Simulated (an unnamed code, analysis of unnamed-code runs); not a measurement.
**ScOF (P2_1/c): Cs_Sc, q = −1**

One charge state (−1) of a substitutional impurity in ScOF (P2_1/c), run in a cell of 48 host atoms with 1 Sc taken out and 1 Cs put in.

Method: plane-wave PAW DFT, PBEsol; relaxation and single points of a defect supercell at fixed charge in a uniform background, in the unnamed code.

**1. The structure**

The cell holds 48 atoms: 15 Sc, 1 Cs, 16 O and 16 F. Its edges and angles: a = 9.451 Å, b = 8.407 Å, c = 9.451 Å, α = 109.8°, β = 114.3°, γ = 108.8°. It derives from ScOF (space group P2_1/c). Nearest the centre at fractional (0.620, 0.510, 0.418): Cs12 at 0.00 Å, O28 at 2.06 Å, O32 at 2.08 Å, O21 at 2.08 Å, F33 at 2.12 Å, O20 at 2.12 Å, F39 at 2.19 Å, F43 at 2.26 Å. The cell carries charge −1.

The host's dielectric constants go in as inputs: principal values (3.32, 3.97, 4.06) for the electrons alone, principal values (9.11, 14.46, 15.47) with the ions, computed on the host (DFPT, PBEsol).

The cell's shortest repeat is 8.4 Å.

The run is spin-polarised, with the moment locked to 1 μB.

**2. Relaxing the atoms, PBEsol**

Each atom starts 0.03 Å or so off its site in a random direction. Forces are taken at the zone centre alone. The cell holds 1 electron more than the neutral one, with a uniform background that keeps it neutral on the whole. The electron count is odd, so at least one spin is unpaired; this run locks the moment at 1 μB.

qm1_M1.relax_smeared/input.yaml reads:

```yaml
crystal:
  lattice:
    - [-6.0530124, 5.12448978, 5.14087464]
    - [4.25451339, -5.12448978, 5.1297129]
    - [6.0530124, 5.12448978, -5.14087464]
  atoms:
    - { symbol: Sc, position: [0.38002762, 0.48988169, 0.58187465] }
    - { symbol: Sc, position: [0.38002762, 0.98988169, 0.08187465] }
    - { symbol: Sc, position: [0.88002762, 0.48988169, 0.08187465] }
    - { symbol: Sc, position: [0.88002762, 0.98988169, 0.58187465] }
    - { symbol: Sc, position: [0.09199296, 0.26011831, 0.14014593] }
    - { symbol: Sc, position: [0.09199296, 0.76011831, 0.64014593] }
    - { symbol: Sc, position: [0.59199296, 0.26011831, 0.64014593] }
    - { symbol: Sc, position: [0.59199296, 0.76011831, 0.14014593] }
    - { symbol: Sc, position: [0.11997238, 0.01011831, 0.41812535] }
    - { symbol: Sc, position: [0.11997238, 0.51011831, 0.91812535] }
    - { symbol: Sc, position: [0.61997238, 0.01011831, 0.91812535] }
    - { symbol: Cs, position: [0.61997238, 0.51011831, 0.41812535] }
    - { symbol: Sc, position: [0.40800704, 0.23988169, 0.85985407] }
    - { symbol: Sc, position: [0.40800704, 0.73988169, 0.35985407] }
    - { symbol: Sc, position: [0.90800704, 0.23988169, 0.35985407] }
    - { symbol: Sc, position: [0.90800704, 0.73988169, 0.85985407] }
    - { symbol: O, position: [0.37907509, 0.27782221, 0.64495376] }
    - { symbol: O, position: [0.37907509, 0.77782221, 0.14495376] }
    - { symbol: O, position: [0.87907509, 0.27782221, 0.14495376] }
    - { symbol: O, position: [0.87907509, 0.77782221, 0.64495376] }
    - { symbol: O, position: [0.36713155, 0.47217779, 0.35125288] }
    - { symbol: O, position: [0.36713155, 0.97217779, 0.85125288] }
    - { symbol: O, position: [0.86713155, 0.47217779, 0.85125288] }
    - { symbol: O, position: [0.86713155, 0.97217779, 0.35125288] }
    - { symbol: O, position: [0.12092491, 0.22217779, 0.35504624] }
    - { symbol: O, position: [0.12092491, 0.72217779, 0.85504624] }
    - { symbol: O, position: [0.62092491, 0.22217779, 0.85504624] }
    - { symbol: O, position: [0.62092491, 0.72217779, 0.35504624] }
    - { symbol: O, position: [0.13286845, 0.02782221, 0.64874712] }
    - { symbol: O, position: [0.13286845, 0.52782221, 0.14874712] }
    - { symbol: O, position: [0.63286845, 0.02782221, 0.14874712] }
    - { symbol: O, position: [0.63286845, 0.52782221, 0.64874712] }
    - { symbol: F, position: [0.49316105, 0.30089664, 0.13499776] }
    - { symbol: F, position: [0.49316105, 0.80089664, 0.63499776] }
    - { symbol: F, position: [0.99316105, 0.30089664, 0.63499776] }
    - { symbol: F, position: [0.99316105, 0.80089664, 0.13499776] }
    - { symbol: F, position: [0.33410112, 0.44910336, 0.94226441] }
    - { symbol: F, position: [0.33410112, 0.94910336, 0.44226441] }
    - { symbol: F, position: [0.83410112, 0.44910336, 0.44226441] }
    - { symbol: F, position: [0.83410112, 0.94910336, 0.94226441] }
    - { symbol: F, position: [0.00683895, 0.19910336, 0.86500224] }
    - { symbol: F, position: [0.00683895, 0.69910336, 0.36500224] }
    - { symbol: F, position: [0.50683895, 0.19910336, 0.36500224] }
    - { symbol: F, position: [0.50683895, 0.69910336, 0.86500224] }
    - { symbol: F, position: [0.16589888, 0.05089664, 0.05773559] }
    - { symbol: F, position: [0.16589888, 0.55089664, 0.55773559] }
    - { symbol: F, position: [0.66589888, 0.05089664, 0.55773559] }
    - { symbol: F, position: [0.66589888, 0.55089664, 0.05773559] }
  host:
    repeats: [1, 1, 1]
    atoms:
      - { symbol: Sc, position: [0.38002762, 0.48988169, 0.58187465] }
      - { symbol: Sc, position: [0.38002762, 0.98988169, 0.08187465] }
      # ... 46 more atoms of the perfect host
total_charge: -1
basis:
  ecutwfc: 420
  xc_grid: 2
hamiltonian:
  xc: pbesol
kpoints:
  mp_grid: { grid: [1, 1, 1] }
magnetization:
  spin_polarized: true
  initial_magnetization: 1
  spin_locking: { lock_magnetization: hard }
scf:
  occupations: { method: fermi_dirac, width: 0.01 }
  max_iter: 60
output:
  forces: true
  charged_corrections:
    epsilon: [[3.33, 0.0, -0.09], [0.0, 4.06, 0.0], [-0.09, 0.0, 3.96]]
    static_epsilon: [[9.23, 0.0, -0.78], [0.0, 15.47, 0.0], [-0.78, 0.0, 14.34]]
    defect_position: [0.619877, 0.51003, 0.417661]
relax:
  f_tol: 0.01
  max_steps: 80
  random_displacement: { amplitude: 0.03, seed: 391 }
checkpoint:
  write: "../qm1_M1.relax_smeared.run"
  compress: false
  write_wavefunctions: true
  write_every: 100000
```

Command:

```
$ dft run input.yaml --threads 4 --pin off --max-ram 7536MiB --backend cpu --events-out ev --progress --plain --runs-dir out
```

Numbers of over 12 decimals in the logs are rounded to 6 here.

What it wrote:

```text
[... repeated set-up lines and file paths are left out, and long positions are rounded to six places ...]
Engine: dft, aarch64-unknown-linux-gnu
Pseudopotentials: kind: paw
Pseudopotential: Sc, paw, valence charge 11, recommended cutoff 420 eV (normal), Sc.paw
Pseudopotential: Cs, paw, valence charge 9, recommended cutoff 420 eV (normal), Cs.paw
Pseudopotential: O, paw, valence charge 6, recommended cutoff 420 eV (normal), O.paw
Pseudopotential: F, paw, valence charge 7, recommended cutoff 420 eV (normal), F.paw
Functional definition: PBEsol
  exchange = pbesol_x
  correlation = pbesol_c
Crystal: 48 atoms, lattice volume = 542.398 Å³
Basis set: ecut = 420 eV, 10587 PW (Γ), exchange–correlation on 128×120×128 points (8 copies of the dense FFT grid, shifted against one another)
Bands: 240, of which v1, the nominal top of the filled ones, is band 192 counted from 1 (191 counted from 0)
Symmetry: 1 space group operations
k-points: 1
Non-local potential: Sc, projectors of the file, l = 0: 3, l = 1: 2, l = 2: 3, l = 3: 1
Non-local potential: Cs, projectors of the file, l = 0: 3, l = 1: 2, l = 2: 2, l = 3: 2
Non-local potential: O, projectors of the file, l = 0: 2, l = 1: 2, l = 2: 1
Non-local potential: F, projectors of the file, l = 0: 2, l = 1: 2, l = 2: 1
PAW form: soft (Blöchl's): semilocal exchange-correlation on the pseudo side does not see the compensation charge
PAW frozen core: Sc, regenerated for the run's functional, and the local potential with it (the file was generated under x = pbe(κ = 0.804, μ = 0.219515), c = pbe(β = 0.066725))
PAW frozen core: Cs, regenerated for the run's functional, and the local potential with it (the file was generated under x = pbe(κ = 0.804, μ = 0.219515), c = pbe(β = 0.066725))
PAW frozen core: O, regenerated for the run's functional, and the local potential with it (the file was generated under x = pbe(κ = 0.804, μ = 0.219515), c = pbe(β = 0.066725))
PAW frozen core: F, regenerated for the run's functional, and the local potential with it (the file was generated under x = pbe(κ = 0.804, μ = 0.219515), c = pbe(β = 0.066725))
PAW one-centre angular grid: Sc, 590 points (default); XC on 64 Gauss nodes
PAW one-centre angular grid: Cs, 194 points (default); XC on 64 Gauss nodes
PAW one-centre angular grid: O, 110 points (default); XC on 64 Gauss nodes
PAW one-centre angular grid: F, 110 points (default); XC on 64 Gauss nodes
Initial density: superposition of atomic densities (chi_scale 0.1, normalization cell, long waves kept (reshape's long-wave potential 0.02 eV rms))
Starting moments: Σ|m| = 1 μB on 48 of 48 sites
Initial wavefunctions: pseudopotential atomic-orbital guess
Functional: x = pbesol(κ = 0.804, μ = 0.123457), c = pbesol(β = 0.046)
SCF iter   1: F=—  HF=-59073.788690 eV  |F-HF|=—  |Δ(HF+E_count)|=         —  Δρ=1.19e-1 (↑1.19e-1 ↓1.19e-1)  dr2=3.81e2  dr2_m=8.73e-2  M=1.000 μB ∫|m|=1.024 μB  β_m=0.30  ethr=3.10e-3  ⟨swp⟩=6.0  Hψ=1820  notcnv=0  defer=44
preconditioner: auto → Kerker (q_TF=auto, 2.575 Å⁻¹)  [metal: Δε(μ)=0.012 eV  Ē_g=10.893 eV  σ=0.010 eV  W_gap=0.29  n_scr=154 (ndim 8)  ℏωp=25.9 eV  f_vac=0.000  D(μ)=45.80/eV (n_scr^D=554)]
spin=Collinear: Kerker preconditioning applied to the charge; magnetization (m = ρ↑ − ρ↓) channel mixes plain (no charge-response kernel on spin).
SCF iter   2: F=—  HF=-59087.569288 eV  |F-HF|=—  |Δ(HF+E_count)|=    1.38e1  Δρ=3.98e-2 (↑3.96e-2 ↓3.98e-2)  dr2=9.24e1  dr2_m=5.44e-2  M=1.000 μB ∫|m|=1.027 μB  β_m=0.38  ethr=3.10e-3  ⟨swp⟩=4.0  Hψ=950  notcnv=0  defer=82
SCF iter   3: F=—  HF=-59103.329106 eV  |F-HF|=—  |Δ(HF+E_count)|=    1.58e1  Δρ=2.17e-2 (↑2.17e-2 ↓2.16e-2)  dr2=3.59e1  dr2_m=3.23e-2  M=1.000 μB ∫|m|=1.041 μB  β_m=0.69  ethr=3.10e-3  ⟨swp⟩=3.0  Hψ=840  notcnv=0  defer=82
SCF iter   4: F=—  HF=-59106.039240 eV  |F-HF|=—  |Δ(HF+E_count)|=    2.71e0  Δρ=1.31e-2 (↑1.29e-2 ↓1.31e-2)  dr2=5.00e0  dr2_m=9.81e-3  M=1.000 μB ∫|m|=1.089 μB  β_m=0.72  ethr=3.10e-3  ⟨swp⟩=4.0  Hψ=856  notcnv=0  defer=78
SCF iter   5: F=—  HF=-59106.603389 eV  |F-HF|=—  |Δ(HF+E_count)|=   5.64e-1  Δρ=6.52e-3 (↑6.41e-3 ↓6.52e-3)  dr2=1.22e0  dr2_m=6.54e-3  M=1.000 μB ∫|m|=1.094 μB  β_m=0.81  ethr=1.30e-3  ⟨swp⟩=2.0  Hψ=832  notcnv=0  defer=78
SCF iter   6: F=—  HF=-59107.275638 eV  |F-HF|=—  |Δ(HF+E_count)|=   6.72e-1  Δρ=2.83e-3 (↑2.81e-3 ↓2.83e-3)  dr2=2.97e-1  dr2_m=7.69e-4  M=1.000 μB ∫|m|=1.078 μB  β_m=0.88  ethr=3.18e-4  ⟨swp⟩=4.0  Hψ=740  notcnv=0  defer=78
SCF iter   7: F=—  HF=-59107.288465 eV  |F-HF|=—  |Δ(HF+E_count)|=         —  Δρ=1.52e-3 (↑1.50e-3 ↓1.52e-3)  dr2=6.85e-2  dr2_m=7.15e-5  M=1.000 μB ∫|m|=1.077 μB  β_m=0.88  ethr=7.76e-5  ⟨swp⟩=4.0  Hψ=784  notcnv=0  defer=78
Mixer restart at iter 7: flushing history
SCF iter   8: F=—  HF=-59107.306066 eV  |F-HF|=—  |Δ(HF+E_count)|=   1.76e-2  Δρ=1.32e-3 (↑1.29e-3 ↓1.32e-3)  dr2=2.37e-2  dr2_m=1.40e-4  M=1.000 μB ∫|m|=1.076 μB  β_m=0.83  ethr=1.79e-5  ⟨swp⟩=7.0  Hψ=828  notcnv=0  defer=78
SCF iter   9: F=—  HF=-59107.308695 eV  |F-HF|=—  |Δ(HF+E_count)|=   2.63e-3  Δρ=5.76e-4 (↑5.64e-4 ↓5.76e-4)  dr2=7.09e-3  dr2_m=2.45e-5  M=1.000 μB ∫|m|=1.076 μB  β_m=0.83  ethr=6.18e-6  ⟨swp⟩=2.0  Hψ=762  notcnv=0  defer=78
SCF iter  10: F=—  HF=-59107.309470 eV  |F-HF|=—  |Δ(HF+E_count)|=   7.75e-4  Δρ=2.11e-4 (↑1.66e-4 ↓2.11e-4)  dr2=1.05e-3  dr2_m=2.41e-5  M=1.000 μB ∫|m|=1.076 μB  β_m=0.83  ethr=1.85e-6  ⟨swp⟩=2.0  Hψ=732  notcnv=0  defer=78
SCF iter  11: F=—  HF=-59107.309828 eV  |F-HF|=—  |Δ(HF+E_count)|=   3.57e-4  Δρ=6.44e-5 (↑6.44e-5 ↓6.23e-5)  dr2=9.52e-5  dr2_m=1.35e-7  M=1.000 μB ∫|m|=1.076 μB  β_m=0.82  ethr=2.74e-7  ⟨swp⟩=2.0  Hψ=725  notcnv=0  defer=78
SCF iter  12: F=—  HF=-59107.309881 eV  |F-HF|=—  |Δ(HF+E_count)|=   5.32e-5  Δρ=2.82e-5 (↑2.69e-5 ↓2.82e-5)  dr2=1.29e-5  dr2_m=3.65e-8  M=1.000 μB ∫|m|=1.076 μB  β_m=0.74  ethr=2.48e-8  ⟨swp⟩=2.0  Hψ=743  notcnv=0  defer=78
SCF iter  13: F=—  HF=-59107.309888 eV  |F-HF|=—  |Δ(HF+E_count)|=   7.46e-6  Δρ=5.61e-6 (↑5.14e-6 ↓5.61e-6)  dr2=7.07e-7  dr2_m=1.98e-8  M=1.000 μB ∫|m|=1.076 μB  β_m=0.87  ethr=3.36e-9  ⟨swp⟩=2.0  Hψ=717  notcnv=0  defer=78
SCF iter  14: F=—  HF=-59107.309889 eV  |F-HF|=—  |Δ(HF+E_count)|=   1.06e-6  Δρ=7.10e-6 (↑2.30e-6 ↓7.10e-6)  dr2=4.31e-7  dr2_m=4.60e-8  M=1.000 μB ∫|m|=1.076 μB  β_m=0.87  ethr=1.85e-10  ⟨swp⟩=1.5  Hψ=1184  notcnv=0
SCF iter  15: F=-59107.309889 eV  HF=-59107.309889 eV  |F-HF|=1.16e-7  |Δ(HF+E_count)|=   4.31e-8  Δρ=4.05e-6 (↑1.74e-6 ↓4.05e-6)  dr2=1.53e-7  dr2_m=1.18e-8  M=1.000 μB ∫|m|=1.076 μB  ethr=1.13e-10  ⟨swp⟩=3.0  Hψ=961  notcnv=0
SCF 1 converged in 15 iterations: F = -59107.309889 eV  dr2 = 1.53e-7
[...]
SCF iter   1: F=—  HF=-59114.649355 eV  |F-HF|=—  |Δ(HF+E_count)|=         —  Δρ=1.67e-4 (↑1.65e-4 ↓1.67e-4)  dr2=3.90e-4  dr2_m=4.05e-6  M=1.000 μB ∫|m|=1.151 μB  β_m=0.65  ethr=9.07e-7  ⟨swp⟩=4.0  Hψ=1058  notcnv=0  defer=80
SCF iter   2: F=—  HF=-59114.648873 eV  |F-HF|=—  |Δ(HF+E_count)|=   4.83e-4  Δρ=6.12e-5 (↑5.66e-5 ↓6.12e-5)  dr2=4.68e-5  dr2_m=1.68e-6  M=1.000 μB ∫|m|=1.151 μB  β_m=0.59  ethr=1.02e-7  ⟨swp⟩=2.0  Hψ=749  notcnv=0  defer=80
SCF iter   3: F=—  HF=-59114.648865 eV  |F-HF|=—  |Δ(HF+E_count)|=   8.04e-6  Δρ=2.02e-5 (↑2.02e-5 ↓1.92e-5)  dr2=4.57e-6  dr2_m=3.79e-7  M=1.000 μB ∫|m|=1.151 μB  β_m=0.63  ethr=1.22e-8  ⟨swp⟩=2.0  Hψ=695  notcnv=0  defer=80
SCF iter   4: F=—  HF=-59114.648865 eV  |F-HF|=—  |Δ(HF+E_count)|=   3.37e-7  Δρ=6.75e-6 (↑6.31e-6 ↓6.75e-6)  dr2=6.69e-7  dr2_m=3.03e-8  M=1.000 μB ∫|m|=1.151 μB  β_m=0.72  ethr=1.19e-9  ⟨swp⟩=2.0  Hψ=698  notcnv=0  defer=80
SCF iter   5: F=—  HF=-59114.648865 eV  |F-HF|=—  |Δ(HF+E_count)|=   3.22e-7  Δρ=2.69e-6 (↑1.63e-6 ↓2.69e-6)  dr2=1.00e-7  dr2_m=6.11e-9  M=1.000 μB ∫|m|=1.151 μB  β_m=0.86  ethr=1.75e-10  ⟨swp⟩=2.0  Hψ=711  notcnv=0  defer=80
SCF iter   6: F=—  HF=-59114.648865 eV  |F-HF|=—  |Δ(HF+E_count)|=   5.02e-8  Δρ=1.19e-6 (↑1.10e-6 ↓1.19e-6)  dr2=2.19e-8  dr2_m=7.13e-10  M=1.000 μB ∫|m|=1.151 μB  β_m=0.86  ethr=2.62e-11  ⟨swp⟩=2.0  Hψ=699  notcnv=0  defer=80
SCF iter   7: F=—  HF=-59114.648865 eV  |F-HF|=—  |Δ(HF+E_count)|=   9.79e-9  Δρ=3.74e-6 (↑6.27e-7 ↓3.74e-6)  dr2=1.11e-7  dr2_m=1.58e-8  M=1.000 μB ∫|m|=1.151 μB  β_m=0.80  ethr=5.73e-12  ⟨swp⟩=3.0  Hψ=752  notcnv=0  defer=80
iter 8 did not close the SCF: its close was put off for a magnetic moment that had not settled (scf_convergence_deferred on its scf_iter line)
SCF iter   8: F=-59114.648865 eV  HF=-59114.648865 eV  |F-HF|=7.81e-9  |Δ(HF+E_count)|=   4.48e-9  Δρ=1.15e-6 (↑2.04e-7 ↓1.15e-6)  dr2=9.86e-9  dr2_m=1.75e-9  M=1.000 μB ∫|m|=1.151 μB  β_m=0.90  ethr=5.73e-12  ⟨swp⟩=1.0  Hψ=1182  notcnv=0
iter 9 did not close the SCF: its close was put off for a magnetic moment that had not settled (scf_convergence_deferred on its scf_iter line)
SCF iter   9: F=-59114.648865 eV  HF=-59114.648865 eV  |F-HF|=1.43e-8  |Δ(HF+E_count)|=  2.76e-10  Δρ=1.45e-6 (↑9.33e-8 ↓1.45e-6)  dr2=1.69e-8  dr2_m=2.49e-9  M=1.000 μB ∫|m|=1.151 μB  β_m=0.82  ethr=2.58e-12  ⟨swp⟩=1.0  Hψ=1100  notcnv=0
SCF iter  10: F=-59114.648865 eV  HF=-59114.648865 eV  |F-HF|=1.08e-9  |Δ(HF+E_count)|=  5.31e-10  Δρ=4.17e-7 (↑6.24e-8 ↓4.17e-7)  dr2=1.32e-9  dr2_m=2.29e-10  M=1.000 μB ∫|m|=1.151 μB  ethr=2.58e-12  ⟨swp⟩=1.0  Hψ=968  notcnv=0
SCF 15 converged in 10 iterations: F = -59114.648865 eV  dr2 = 1.32e-9
relax step  15: F+E_penalty+E_count = -59114.64886543 eV  Δ(F+E_penalty+E_count) = -1.429e-4 eV  max|allowed force component| = 4.821e-3 eV/Å  Δτ_max = 0.0051 Å  (10 SCF iters, accepted)
NSCF: frozen V_eff on 1 k-points
the band table was solved once a step of the walk had ended and its energy, with any forces and stress, was formed, with the checks that follow a solve (1934 applications of the Hamiltonian). They found nothing against the state; [...]
SCF converged after 10 iterations
Stability checked in part: among states of this total moment the steps that led to this state did not find it unstable. No probe was made; neither looks for a lower state of another moment (fixed_total_moment; see scf.lower_state_search)
Magnetization: 1.0000 μB (192.0000 up, 191.0000 down)
Absolute magnetization: 1.1564 μB (∫|ρ↑−ρ↓|, with the PAW one-centre terms)
Spin contamination: 0.0024 ħ² per cell (⟨S²⟩ above its minimum at these occupations)
Per-site moments (μB) at R_I (Å): [(-0.00352439, 0.833863), (-0.000763523, 0.832329), (-0.00105453, 0.852792), [... 45 left out ...]
Free energy (F): -59114.648865 eV
Harris-Foulkes:  -59114.648865 eV  (|F-HF|=1.08e-9)
Internal energy: -59114.648202 eV  (E = F + TS)
E sigma→0 (E₀):  -59114.648534 eV
Entropy (-TS):   -0.000663 eV (-0.014 meV/atom)
Fermi energy:    7.985397 (↑ 10.080359, ↓ 7.985397) eV
--- Per-component energies (eV) ---
  E_band       = -2545.849911
  E_kinetic    = 10252.924975
  E_local      = -25785.786771  (includes V_loc(G=0)·N_el)
  E_nonlocal   = 3182.395785
  E_hartree    = 9204.401883
  E_xc         = -4201.088246
  E_vxc        = -5245.845199  (∫ρ·V_xc dr)
  E_paw        = -24485.546158  (= ΣΔE_a)
  E_vpaw       = -3358.414872  (= ΣTr[D̂ρ^β])
  E_aug_tail   = 0.072425  (compensation charges beyond the density's cutoff)
  E_ewald      = -27285.345321
  E_core_change = 3.323224  (= ΣΔE_core)
  E_smearing   = -0.000663  (= −TS)
  E_closure    = -0.000000  (closes the sum)
  E_deformation_potential = -18.201006  (in the stress; not in F)
  Σ components = -59114.648865   (vs F -59114.648865, Δ=0.00e0)
--- Forces (eV/Å), atoms counted from 1 ---
  atom   1  Sc    -0.00063437     0.00062449    -0.00084031
  atom   2  Sc    -0.00130521    -0.00007626    -0.00297576
  [... 9 atoms left out ...]
  atom  12  Cs     0.00019759    -0.00065312     0.00358120
  [... 1 atom left out ...]
  atom  14  Sc    -0.00131325     0.00163966     0.00348640
  [... 1 atom left out ...]
  atom  16  Sc    -0.00006089     0.00318005    -0.00301004
  [... 3 atoms left out ...]
  atom  20  O     -0.00176777    -0.00076194    -0.00043654
  atom  21  O      0.00232634    -0.00026503    -0.00018203
  [... 6 atoms left out ...]
  atom  28  O      0.00107586    -0.00008814    -0.00036212
  [... 3 atoms left out ...]
  atom  32  O     -0.00111701     0.00112127     0.00134753
  atom  33  F     -0.00023538     0.00034754    -0.00050971
  [... 5 atoms left out ...]
  atom  39  F     -0.00038415    -0.00003718     0.00006131
  [... 3 atoms left out ...]
  atom  43  F      0.00053510    -0.00101613    -0.00274574
  [... 5 atoms left out ...]
  max |Σ_I F_I| component: 5.98e-6 eV/Å
--- Charged-cell corrections in eV (Makov–Payne, q = -1.000 e, ε = [[9.230, 0.000, -0.780], [0.000, 15.470, 0.000], [-0.780, 0.000, 14.340]]) ---
  F (periodic)     = -59114.648865  (uncorrected; the corrections below are reported, never added to it)
  E_corr1          = +0.200481  (monopole, q²α_M/2ε̄L, of the cell on which ε is isotropic)
  F Makov-Payne    = -59114.448385  (F + E_corr1; no measured alignment; for a localised charge, not one spread in a band: unchecked)
  no potential alignment in this run, which stands beside a crystal: run the host's input off dft write-host-input, and read the two finished runs by dft place-levels (neither reads a slab, a wire or a sheet, whose cell leaves a vacuum)
--- Band table (eV) ---
  k-point 0 ↑: bands = ["-39.3511", "-39.3077", "-39.2808", "-39.2596", [... 232 left out ...] "14.3761", "14.4152", "14.4408", "14.5246"]
  k-point 0 ↓: bands = ["-39.3521", "-39.3047", "-39.2819", "-39.2608", [... 232 left out ...] "14.3796", "14.4203", "14.4457", "14.5307"]
--- Relaxed structure (15 steps of the walk, 14 accepted, 0 SCFs on fresh bases) ---
  F+E_penalty+E_count = -59114.64886543 eV   max|allowed force component| = 4.821e-3 eV/Å
  atoms:
    - { symbol: Sc, position: [0.391047, 0.498576, 0.583240] }
    - { symbol: Sc, position: [0.367983, 0.988014, 0.078636] }
    [... 9 atoms left out ...]
    - { symbol: Cs, position: [0.626810, 0.459977, 0.329491] }
    [... 1 atom left out ...]
    - { symbol: Sc, position: [0.407982, 0.747419, 0.366134] }
    [... 1 atom left out ...]
    - { symbol: Sc, position: [0.906616, 0.739980, 0.853740] }
    [... 3 atoms left out ...]
    - { symbol: O, position: [0.912660, 0.810384, 0.671780] }
    - { symbol: O, position: [0.355861, 0.484636, 0.351335] }
    [... 6 atoms left out ...]
    - { symbol: O, position: [0.625287, 0.763458, 0.361864] }
    [... 3 atoms left out ...]
    - { symbol: O, position: [0.637087, 0.530161, 0.659801] }
    - { symbol: F, position: [0.313523, 0.207875, 0.009333] }
    [... 5 atoms left out ...]
    - { symbol: F, position: [0.900034, 0.456410, 0.512622] }
    [... 3 atoms left out ...]
    - { symbol: F, position: [0.478831, 0.155273, 0.362003] }
    [... 5 atoms left out ...]
```

It took 2.5 min on 4 threads of Arm Neoverse V1, shared host; peak memory 1.2 GiB; 9.4 min of CPU time.

Step by step:

```tsv
step	energy less that of the first step (eV)	largest force component (eV/Å)
1	0.0000	4.6611
2	-4.6337	1.7174
3	-6.2519	0.6378
4	-6.5735	0.5122
5	-6.8061	0.3342
6	-6.9730	0.3650
7	-7.1209	0.2971
8	-7.2433	0.2182
9	-7.2778	0.4970
10	-7.3264	0.1674
11	-7.3206	0.2760
12	-7.3378	0.0500
13	-7.3387	0.0220
14	-7.3388	0.0152
15	-7.3390	0.0048
```

Relaxation step 11 was tried and not accepted.

The atoms that moved most (Å, from the sites as typed, ahead of the random displacement, the mean shift of all atoms taken out):

```tsv
atom	dx	dy	dz	length
F33	-0.065	-1.089	-0.754	1.326
Cs12	-0.787	-0.163	0.235	0.838
F39	0.062	0.660	0.016	0.663
F45	0.165	0.243	-0.364	0.467
F43	-0.031	0.065	-0.352	0.360
O28	0.194	-0.155	0.200	0.319
O20	0.102	0.142	0.203	0.268
F35	-0.103	0.214	0.022	0.239
```

The largest force component ends at 0.0048 eV/Å, within the tolerance of 0.01 eV/Å. The energy fell by 7.34 eV, counted from the randomly displaced start.

Neighbours of Cs12 at the end:

```tsv
atom	distance (Å)
F39	2.463
O28	2.470
F33	2.577
F43	2.681
O21	2.719
O20	2.767
F48	2.889
O32	2.928
```

(Continued in part 2 of 2.)

[Logs are printed without paths, hosts, clocks, repeated set-up lines and the standing remarks that a program may print on its own settings, such as how far it seeks lower states.]

[Hosts, paths, dates, database ids (printed as entryN), source tags and the programs' standing remarks are cut or masked in the printed files.]

[A defect's name tells the site on which it was built; relaxed atoms can leave that site.]

[For some hosts the program warned that the k-mesh of the response run may be too coarse for force constants and the static dielectric constant; such warnings are not shown here.]
